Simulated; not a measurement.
**CO2 (Cmce): what size, symmetry and threads cost in G0W0**

How does the cost of G0W0 grow with the cell? The test case is CO2 (Cmce).

Method: G0W0 on LDA, plane waves, PAW.

Report form: the programs' logs are mostly left out.

**1. Set-up**

It takes space group Cmce (No. 64, orthorhombic). Conventional cell: a = 5.272 Å, b = 4.775 Å, c = 6.587 Å, α = 90.00°, β = 90.00°, γ = 90.00°. Nearest to C lie 2 O at 1.16 Å. O has 1 C at 1.16 Å nearest. Farther neighbours and most contacts between anions are not listed.

The cell is the Materials Project's (PBE, PBE+U or r2SCAN) relaxed one; the ions were relaxed with LDA. The default PAW set here is soft_2. Its files were made with PBE.

**2. 6 atoms (1×1×1 cells), 4×4×2 mesh**

G0W0 replaces the xc potential by the self-energy, built once from these orbitals. Only a window of levels is corrected, while the sums run over the empty bands that the input names.

input.yaml

```yaml
crystal:
  lattice:
    - [2.63591123, -2.38737812, 0.0]
    - [2.63591123, 2.38737812, 0.0]
    - [0.0, 0.0, 6.58717491]
  atoms:
    - { symbol: C, position: [0.0, 0.0, 0.0] }
    - { symbol: C, position: [0.5, 0.5, 0.5] }
    - { symbol: O, position: [0.8052637924, 0.1947362076, 0.8944082801] }
    - { symbol: O, position: [0.1947362076, 0.8052637924, 0.1055917199] }
    - { symbol: O, position: [0.6947362076, 0.3052637924, 0.3944082801] }
    - { symbol: O, position: [0.3052637924, 0.6947362076, 0.6055917199] }
kpoints:
  mp_grid: { grid: [4, 4, 2] }
hamiltonian:
  xc: lda
scf:
  occupations: { method: fixed }
gw:
  n_empty_bands: 87
  ecut_chi: 60.0
  qp_bands: [v1, c1]
  qp_kpoints: band_edges
  screening: { model: contour_deformation }
```

Run with:

```sh
dft run input.yaml --threads 16 --pin off --max-ram 36864MiB --backend cpu --events-out ev --progress --plain --runs-dir out
```

The job ended after 3 s (16 threads of Arm Neoverse V2, shared host; peak memory 0.66 GiB).

This step gave:

```
bands summed                                 : 103
RPA ε∞ on this mesh (eigenvalues)            : 1.728, 2.015, 2.211
plane waves in the screening matrix          : 89
q-points in the mesh                         : 32
G0W0 gap on the mesh                         : 9.974 eV
k of the valence top                         : -0.5, -0.5, 0
k of the conduction bottom                   : 0, 0, 0
starting gap on the mesh                     : 6.375 eV
Z at the valence top                         : 0.8237
Z at the conduction bottom                   : 0.8822
least direct G0W0 gap on the computed points : 10.72 eV
```

The gap on the mesh goes from 6.37 eV to 9.97 eV, a correction of +3.60 eV. Between the two edge states, bare exchange in place of the xc potential would open the gap by 10.32 eV, and correlation takes back 6.72 eV.

**3. No symmetry, 4×4×2 mesh**

Edit input.yaml of step 2 so:

```diff
@@ -12,2 +12,3 @@
     - { symbol: O, position: [0.3052637924, 0.6947362076, 0.6055917199] }
+  symmetry: { detect: false }
 kpoints:
```

Elapsed: 6 s, on 16 threads; peak memory 1.1 GiB; 66 s of CPU time.

This step gave:

| Item | Value |
| --- | --- |
| bands summed | 103 |
| RPA ε∞ on this mesh (eigenvalues) | 1.728, 2.015, 2.211 |
| plane waves in the screening matrix | 89 |
| G0W0 gap on the mesh | 9.974 eV |
| k of the valence top | -0.5, -0.5, 0 |
| k of the conduction bottom | 0, 0, 0 |
| starting gap on the mesh | 6.375 eV |
| least direct G0W0 gap on the computed points | 10.72 eV |

Against the run with 4×4×2 mesh, 87 empty bands, screening to 60 eV, the gap moves by +0.0001 eV.

**4. 1 thread, 4×4×2 mesh**

Edit input.yaml of step 3 so:

```diff
@@ -12,3 +12,2 @@
     - { symbol: O, position: [0.3052637924, 0.6947362076, 0.6055917199] }
-  symmetry: { detect: false }
 kpoints:
```

Run with:

```sh
dft run input.yaml --threads 1 --pin off --max-ram 36864MiB --backend cpu --events-out ev --progress --plain --runs-dir out
```

It took 21 s on 1 thread; peak memory 0.31 GiB.

(Unchanged from step 3.)

Against the run with 4×4×2 mesh, 87 empty bands, screening to 60 eV, the gap moves by +0.000 eV.

**5. 2 threads, 4×4×2 mesh**

input.yaml is that of step 4.

Run with:

```sh
dft run input.yaml --threads 2 --pin off --max-ram 36864MiB --backend cpu --events-out ev --progress --plain --runs-dir out
```

Run time: 11 s. Hardware: 2 threads; peak memory 0.32 GiB.

(Unchanged from step 3.)

Against the run with 4×4×2 mesh, 87 empty bands, screening to 60 eV, the gap moves by +0.000 eV.

**6. 4 threads, 4×4×2 mesh**

input.yaml is that of step 5.

Run with:

```sh
dft run input.yaml --threads 4 --pin off --max-ram 36864MiB --backend cpu --events-out ev --progress --plain --runs-dir out
```

The job ended after 6.4 s (4 threads; peak memory 0.38 GiB; 23 s of CPU time).

(Unchanged from step 3.)

Against the run with 4×4×2 mesh, 87 empty bands, screening to 60 eV, the gap moves by +0.000 eV.

**7. 8 threads, 4×4×2 mesh**

input.yaml is that of step 6.

Run with:

```sh
dft run input.yaml --threads 8 --pin off --max-ram 36864MiB --backend cpu --events-out ev --progress --plain --runs-dir out
```

Run time: 3.9 s. Hardware: 8 threads; peak memory 0.49 GiB.

Numbers from this step:

* bands summed: 103
* RPA ε∞ on this mesh (eigenvalues): 1.728, 2.015, 2.211
* plane waves in the screening matrix: 89
* G0W0 gap on the mesh: 9.974 eV
* k of the valence top: -0.5, -0.5, 0
* k of the conduction bottom: 0, 0, 0
* starting gap on the mesh: 6.375 eV
* least direct G0W0 gap on the computed points: 10.72 eV

Against the run with 4×4×2 mesh, 87 empty bands, screening to 60 eV, the gap moves by +0.000 eV.

**8. 12 atoms (2×1×1 cells), 2×4×2 mesh**

input.yaml

```yaml
crystal:
  lattice:
    - [5.27182246, -4.77475624, 0.0]
    - [2.63591123, 2.38737812, 0.0]
    - [0.0, 0.0, 6.58717491]
  atoms:
    - { symbol: C, position: [0.0, 0.0, 0.0] }
    - { symbol: C, position: [0.25, 0.5, 0.5] }
    - { symbol: O, position: [0.4026318962, 0.1947362076, 0.8944082801] }
    - { symbol: O, position: [0.0973681038, 0.8052637924, 0.1055917199] }
    - { symbol: O, position: [0.3473681038, 0.3052637924, 0.3944082801] }
    - { symbol: O, position: [0.1526318962, 0.6947362076, 0.6055917199] }
    - { symbol: C, position: [0.5, 0.0, 0.0] }
    - { symbol: C, position: [0.75, 0.5, 0.5] }
    - { symbol: O, position: [0.9026318962, 0.1947362076, 0.8944082801] }
    - { symbol: O, position: [0.5973681038, 0.8052637924, 0.1055917199] }
    - { symbol: O, position: [0.8473681038, 0.3052637924, 0.3944082801] }
    - { symbol: O, position: [0.6526318962, 0.6947362076, 0.6055917199] }
kpoints:
  mp_grid: { grid: [2, 4, 2] }
hamiltonian:
  xc: lda
scf:
  occupations: { method: fixed }
gw:
  n_empty_bands: 174
  ecut_chi: 60.0
  qp_bands: [v1, c1]
  qp_kpoints: band_edges
  screening: { model: contour_deformation }
```

Run with:

```sh
dft run input.yaml --threads 16 --pin off --max-ram 36864MiB --backend cpu --events-out ev --progress --plain --runs-dir out
```

Wall time 8.6 s (16 threads); peak memory 1.7 GiB.

This step gave:

* bands summed: 206
* RPA ε∞ on this mesh (eigenvalues): 1.728, 2.015, 2.211
* plane waves in the screening matrix: 181
* G0W0 gap on the mesh: 9.974 eV
* k of the valence top: 0, -0.5, 0
* k of the conduction bottom: 0, 0, 0
* starting gap on the mesh: 6.375 eV
* least direct G0W0 gap on the computed points: 10.34 eV

The gap on the mesh goes from 6.37 eV to 9.97 eV, a correction of +3.60 eV. Between the two edge states, bare exchange in place of the xc potential would open the gap by 10.32 eV, and correlation takes back 6.72 eV.

**9. 24 atoms (2×2×1 cells), 2×2×2 mesh**

input.yaml

```yaml
crystal:
  lattice:
    - [5.27182246, -4.77475624, 0.0]
    - [5.27182246, 4.77475624, 0.0]
    - [0.0, 0.0, 6.58717491]
  atoms:
    - { symbol: C, position: [0.0, 0.0, 0.0] }
    - { symbol: C, position: [0.25, 0.25, 0.5] }
    - { symbol: O, position: [0.4026318962, 0.0973681038, 0.8944082801] }
    - { symbol: O, position: [0.0973681038, 0.4026318962, 0.1055917199] }
    - { symbol: O, position: [0.3473681038, 0.1526318962, 0.3944082801] }
    - { symbol: O, position: [0.1526318962, 0.3473681038, 0.6055917199] }
    - { symbol: C, position: [0.0, 0.5, 0.0] }
    - { symbol: C, position: [0.25, 0.75, 0.5] }
    - { symbol: O, position: [0.4026318962, 0.5973681038, 0.8944082801] }
    - { symbol: O, position: [0.0973681038, 0.9026318962, 0.1055917199] }
    - { symbol: O, position: [0.3473681038, 0.6526318962, 0.3944082801] }
    - { symbol: O, position: [0.1526318962, 0.8473681038, 0.6055917199] }
    - { symbol: C, position: [0.5, 0.0, 0.0] }
    - { symbol: C, position: [0.75, 0.25, 0.5] }
    - { symbol: O, position: [0.9026318962, 0.0973681038, 0.8944082801] }
    - { symbol: O, position: [0.5973681038, 0.4026318962, 0.1055917199] }
    - { symbol: O, position: [0.8473681038, 0.1526318962, 0.3944082801] }
    - { symbol: O, position: [0.6526318962, 0.3473681038, 0.6055917199] }
    - { symbol: C, position: [0.5, 0.5, 0.0] }
    - { symbol: C, position: [0.75, 0.75, 0.5] }
    - { symbol: O, position: [0.9026318962, 0.5973681038, 0.8944082801] }
    - { symbol: O, position: [0.5973681038, 0.9026318962, 0.1055917199] }
    - { symbol: O, position: [0.8473681038, 0.6526318962, 0.3944082801] }
    - { symbol: O, position: [0.6526318962, 0.8473681038, 0.6055917199] }
kpoints:
  mp_grid: { grid: [2, 2, 2] }
hamiltonian:
  xc: lda
scf:
  occupations: { method: fixed }
gw:
  n_empty_bands: 348
  ecut_chi: 60.0
  qp_bands: [v1, c1]
  qp_kpoints: band_edges
  screening: { model: contour_deformation }
```

Run time: 21 s. Hardware: 16 threads; peak memory 3.5 GiB; 4.7 min of CPU time.

This step gave:

```yaml
bands_summed: 412
rpa_eps_infinity_on_this_mesh_eigenvalues: 1.728, 2.015, 2.211
plane_waves_in_the_screening_matrix: 357
g0w0_gap_on_the_mesh: 9.974 eV
k_of_the_valence_top: 0, 0, 0
k_of_the_conduction_bottom: 0, 0, 0
starting_gap_on_the_mesh: 6.375 eV
least_direct_g0w0_gap_on_the_computed_points: 9.974 eV
```

The gap on the mesh goes from 6.37 eV to 9.97 eV, a correction of +3.60 eV. Between the two edge states, bare exchange in place of the xc potential would open the gap by 10.32 eV, and correlation takes back 6.72 eV.

**10. 48 atoms (2×2×2 cells), 2×2×1 mesh**

input.yaml

```yaml
crystal:
  lattice:
    - [5.27182246, -4.77475624, 0.0]
    - [5.27182246, 4.77475624, 0.0]
    - [0.0, 0.0, 13.17434982]
  atoms:
    - { symbol: C, position: [0.0, 0.0, 0.0] }
    - { symbol: C, position: [0.25, 0.25, 0.25] }
    - { symbol: O, position: [0.4026318962, 0.0973681038, 0.44720414] }
    - { symbol: O, position: [0.0973681038, 0.4026318962, 0.05279586] }
    - { symbol: O, position: [0.3473681038, 0.1526318962, 0.19720414] }
    - { symbol: O, position: [0.1526318962, 0.3473681038, 0.30279586] }
    - { symbol: C, position: [0.0, 0.0, 0.5] }
    - { symbol: C, position: [0.25, 0.25, 0.75] }
[... 36 atom lines left out ...]
    - { symbol: O, position: [0.9026318962, 0.5973681038, 0.94720414] }
    - { symbol: O, position: [0.5973681038, 0.9026318962, 0.55279586] }
    - { symbol: O, position: [0.8473681038, 0.6526318962, 0.69720414] }
    - { symbol: O, position: [0.6526318962, 0.8473681038, 0.80279586] }
kpoints:
  mp_grid: { grid: [2, 2, 1] }
hamiltonian:
  xc: lda
scf:
  occupations: { method: fixed }
gw:
  n_empty_bands: 696
  ecut_chi: 60.0
  qp_bands: [v1, c1]
  qp_kpoints: band_edges
  screening: { model: contour_deformation }
```

The job ended after 59 s (16 threads; peak memory 7.1 GiB; 13 min of CPU time).

Numbers from this step:

| Quantity | Value |
| --- | --- |
| bands summed | 824 |
| RPA ε∞ on this mesh (eigenvalues) | 1.728, 2.015, 2.211 |
| plane waves in the screening matrix | 717 |
| G0W0 gap on the mesh | 9.974 eV |
| k of the valence top | 0, 0, 0 |
| k of the conduction bottom | 0, 0, 0 |
| starting gap on the mesh | 6.375 eV |
| least direct G0W0 gap on the computed points | 9.974 eV |

The gap on the mesh goes from 6.37 eV to 9.97 eV, a correction of +3.60 eV. Between the two edge states, bare exchange in place of the xc potential would open the gap by 10.32 eV, and correlation takes back 6.72 eV.

(Continued in part 2 of 2.)

[Paths, hosts, dates, memory and timing lines, banners, echoed tables and standing remarks are left out of the program output.]

[Logs are printed without paths, hosts, clocks, repeated set-up lines and the standing remarks that a program may print on its own settings, such as how far it seeks lower states.]

[Runs of the session that timed out or met a known fault of the program may be left out.]

[Cells called generated may have been cut or substituted from an entry of the Crystallography Open Database or the Materials Project.]

[Hosts, paths, dates, database ids (printed as entryN), source tags and the programs' standing remarks are cut or masked in the printed files.]
